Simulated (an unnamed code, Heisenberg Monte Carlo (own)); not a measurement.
# MnCoO3: a mean-field model with two kinds of site, by hand

MnCoO3 holds two kinds of magnetic site. Work out the mean-field ordering temperature by hand from the computed couplings, and check the program's value.

Program: the unnamed code. Level of theory: PBE with U = 3.5 eV on Co d and U = 4 eV on Mn d; plane-wave spin-polarised DFT, collinear, PAW, exchange couplings from one run's states; PAW set soft_1. Results are calculated unless marked as measured.

### 1. The structure

The structure is trigonal, space group R-3 (No. 148). Conventional cell: a = 4.926 Å, b = 4.926 Å, c = 13.734 Å, α = 90.00°, β = 90.00°, γ = 120.00°. Nearest to Mn lie 6 O at 1.90 to 1.93 Å. Co has 6 O at 1.99 to 2.17 Å nearest. Nearest to O lie 2 Mn at 1.90 to 1.93 Å and 2 Co at 1.99 to 2.17 Å. Farther neighbours and most contacts between anions are not listed.

### 2. Given

input.yaml

```yaml
crystal:
  lattice:
    - [2.4629624496, 1.4219920333, 4.5779517513]
    - [-2.4629624496, 1.4219920333, 4.5779517513]
    - [0.0, -2.8439840666, 4.5779517513]
  atoms:
    - { symbol: Mn, position: [0.15790047, 0.15790047, 0.15790047], spin: 2.6 }
    - { symbol: Mn, position: [0.84209953, 0.84209953, 0.84209953], spin: 2.6 }
    - { symbol: Co, position: [0.35757653, 0.35757653, 0.35757653], spin: -2.5 }
    - { symbol: Co, position: [0.64242347, 0.64242347, 0.64242347], spin: -2.5 }
    - { symbol: O, position: [0.94680112, 0.56111674, 0.22565698] }
    - { symbol: O, position: [0.22565698, 0.94680112, 0.56111674] }
    - { symbol: O, position: [0.56111674, 0.22565698, 0.94680112] }
    - { symbol: O, position: [0.05319888, 0.43888326, 0.77434302] }
    - { symbol: O, position: [0.43888326, 0.77434302, 0.05319888] }
    - { symbol: O, position: [0.77434302, 0.05319888, 0.43888326] }
magnetization:
  spin_polarized: true
kpoints:
  mp_grid: { grid: [6, 6, 6] }
  band_path:
    path:
      - [0.0, 0.0, 0.0]
      - [-0.5, -0.5, -0.5]
      - [-0.5, -0.2309888304, -0.7690111696]
      - [-0.2309888304, 0.2309888304, -0.5]
      - [0.0, 0.0, -0.5]
      - [0.0, 0.0, 0.0]
      - [0.0, 0.3654944152, -0.3654944152]
    npoints: 11
hamiltonian:
  xc: pbe
  hubbard:
    sites:
      - { species: Co, l: d, u_eff: 3.5, starting_ns: occupation_matrices }
      - { species: Mn, l: d, u_eff: 4.0, starting_ns: occupation_matrices }
    projectors: ortho-atomic
  pseudopotentials: { kind: paw, paw: { folder: soft_1 } }
scf:
  occupations: { method: fermi_dirac, width: 0.05 }
  lower_state_search: "off"
output:
  write_bands: true
  eigenstates:
    nscf_kmesh: { grid: [8, 8, 8] }
    top_band: c100
    exchange_couplings: { magnetic: [{ species: Mn }, { species: Co }] }
checkpoint:
  read: ground.run
```

Command:

```bash
dft run input.yaml --threads 4 --pin off --max-ram 15360MiB --backend cpu --events-out ev --progress --plain --runs-dir out
```

Numbers of over 12 decimals in the logs are rounded to 6 here.

Output:

```text
[...]
k-point 1 ↑: bands = [... 46 lower, 10.2773, 10.3019, 10.7099, 10.8227, 12.7085, 12.7692, 13.1471, 13.1725, ... 13 higher]
  k-point 2 ↑: bands = [... 46 lower, 10.3129, 10.4966, 10.5700, 10.7953, 12.5921, 12.7446, 13.1316, 13.1951, ... 13 higher]
  k-point 39 ↓: bands = [... 46 lower, 10.3726, 10.3726, 10.7304, 10.7304, 13.9554, 13.9554, 13.9823, 14.1284, ... 13 higher]
Occupation matrices written to <dir>
[key lines of the parts left out:]
SCF converged after 15 iterations
Magnetization: 0.0000 μB (50.0000 up, 50.0000 down)
Free energy (F): -21445.805497 eV
Fermi energy:    11.653545 eV
```

Elapsed: 69 min, on 4 threads of Arm Neoverse V2, shared host; peak memory 4 GiB.

This run about the ferrimagnetic state, at constrained moments, gave the couplings below, with E = −Σ J_ij e_i·e_j over ordered pairs of unit vectors. The magnetic atoms fall into two kinds: Mn(A) (Mn1 and Mn2) and Co(B) (Co3 and Co4). For one atom of each kind the table lists the shells whose term z × |J| reaches 10 % of the larger total from either end (a cut chosen so that the result stays within 4 % of the full sum); s is +1 for parallel and −1 for opposed moments in this state.

| from | to | distance (Å) | z | s | J (meV) | z s J (meV) |
| --- | --- | --- | --- | --- | --- | --- |
| Mn(A) | Mn(A) | 2.85 | 3 | +1 | 4.2 | 12.6 |
| Mn(A) | Co(B) | 2.74 | 1 | -1 | -3.68 | 3.68 |
| Mn(A) | Co(B) | 3.38 | 3 | -1 | -3.99 | 12.0 |
| Mn(A) | Co(B) | 3.52 | 3 | -1 | -1.85 | 5.55 |
| Co(B) | Mn(A) | 2.74 | 1 | -1 | -3.68 | 3.68 |
| Co(B) | Mn(A) | 3.38 | 3 | -1 | -3.99 | 12.0 |
| Co(B) | Mn(A) | 3.52 | 3 | -1 | -1.85 | 5.55 |
| Co(B) | Co(B) | 2.92 | 3 | +1 | 2.07 | 6.21 |

### 3. The molecular fields

Let m_A and m_B be the thermal means along each atom's own direction. Each pair counts twice, so an atom of kind a feels h_a = 2 Σ_b M_ab m_b, with M_ab the sum of z s J from a to the atoms of kind b. For classical unit spins m_a ≈ h_a/(3 k_BT) near the transition, so order sets in where k_BT = (2/3) λ, with λ the largest eigenvalue of M.

| M (meV) | to Mn(A) | to Co(B) |
| --- | --- | --- |
| from Mn(A) | 12.60 | 21.20 |
| from Co(B) | 21.20 | 6.210 |

λ = (M_AA + M_BB)/2 + √[((M_AA − M_BB)/2)² + M_AB M_BA] = 9.405 + √[(3.195)² + 449.4] = 30.8 meV, so T = 2 × 30.84 / (3 × 0.08617) = 239 K. The program, with all shells, gives 235 K.

### 4. What came out

```yaml
largest_eigenvalue_of_m: 30.8 meV
mean_field_temperature_by_hand: 239 K
mean_field_temperature_of_the_program: 235 K
```

In words: The 2 × 2 matrix gives a mean-field temperature of 239 K, 1.7 % from the program's value. The eigenvector has m_B/m_A = 0.86: just below the transition Mn(A) carries the larger order. With fluctuations the other estimates are 156 K by Tyablikov, 165 K by Monte Carlo (own code), smoothed heat-capacity peak and 181 K by its susceptibility peak.

**Limits.** On simple test lattices, Monte Carlo cells of this size put the heat-capacity peak about 5 % under the transition. This exercise is set only for crystals whose listed pairs give the program's mean-field value within 4 %, so that agreement is no test of the method. Temperatures are for classical spins of fixed length. The cell is a computed entry of a database, at its computed volume; whether it is the phase that this substance takes at low temperature was not checked, so the results belong to this structure alone. The program's own search for lower states was off in the run that this rests on.

[Logs and program files are shortened in this print: banners, set-up blocks, solver, clock and traceback lines can be left out without a mark of their own.]

[Logs are printed without paths, hosts, clocks, repeated set-up lines and the standing remarks that a program may print on its own settings, such as how far it seeks lower states.]

[Hosts, paths, dates, database ids (printed as entryN), source tags and the programs' standing remarks are cut or masked in the printed files.]

[Where a cell is said to come from a database of computed structures, the database is the Materials Project.]
